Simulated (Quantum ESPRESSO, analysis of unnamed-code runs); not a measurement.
Computed results, one entry a study.

### Ca_C (site 2) in CaC2 (C2/m): configuration coordinates (+1/0) (Quantum ESPRESSO)

The cell holds 48 atoms: 17 Ca and 31 C. Its edges and angles: a = 12.176 Å, b = 9.384 Å, c = 12.176 Å, α = 99.2°, β = 143.9°, γ = 95.2°. It derives from CaC2. Nearest the centre at fractional (0.470, 0.745, 0.275): Ca44 at 0.95 Å, C38 at 1.22 Å, Ca6 at 2.66 Å, Ca2 at 2.67 Å, Ca16 at 2.86 Å, Ca12 at 2.86 Å, C22 at 3.08 Å, C18 at 3.08 Å.

| Quantity | Value |
| --- | --- |
| method | Quantum ESPRESSO plane-wave DFT, PBEsol, GBRV 1.5 PBEsol potentials; relaxation of all atoms of a defect supercell at fixed charge in a uniform background (and 2 further levels or steps) |
| program | Quantum ESPRESSO 7.5 and analysis of the unnamed code runs 0.2.0 |
| settings of one run | cutoff 612.256 eV, 155 bands, potential files C: c_pbesol_v1.2.uspp.F.UPF, Ca: ca_pbesol_v1.uspp.F.UPF, valence C: 4.0, Ca: 10.0 e, potential kinds C: us, Ca: us |
| cost | 10 runs, 62 min in all on 4 MPI ranks of INTEL XEON PLATINUM 8581C at 2.30GHz (Emerald Rapids), shared host (the runs of this entry) |
| notes | These are differences at fixed charge from uncorrected cell energies; ions beyond the cell can’t answer, so in an ionic host they are too small. No level is placed here, since that needs the host’s edges and a correction. Limits: one start from small random displacements, which can miss a deeper distorted minimum; one cell of 48 atoms at the zone centre, images 7.6 Å apart; that one point can miss the host’s band edges, so a level near an edge may be bound by the sampling alone; PBEsol makes the gap too small and tends to spread out bound carriers. |
| ΔQ | 1.45 amu½ Å |
| relaxation energy of charge plus 1 | 0.15 eV |
| relaxation energy of charge 0 | 0.13 eV |
| Huang–Rhys factor of charge 0 | 5.8 |

The change of charge moves the atoms by ΔQ = 1.45 amu½ Å, and the cell's lattice takes up 0.15 eV (charge +1) and 0.13 eV (charge 0). From the minimum of charge 0 to that of charge +1 the largest moves are 0.06 to 0.09 Å, by 4 Ca and 2 C atoms, 2.7 to 4.0 Å from the defect's centre.

[Hosts, paths, dates, database ids (printed as entryN), source tags and the programs' standing remarks are cut or masked in the printed files.]
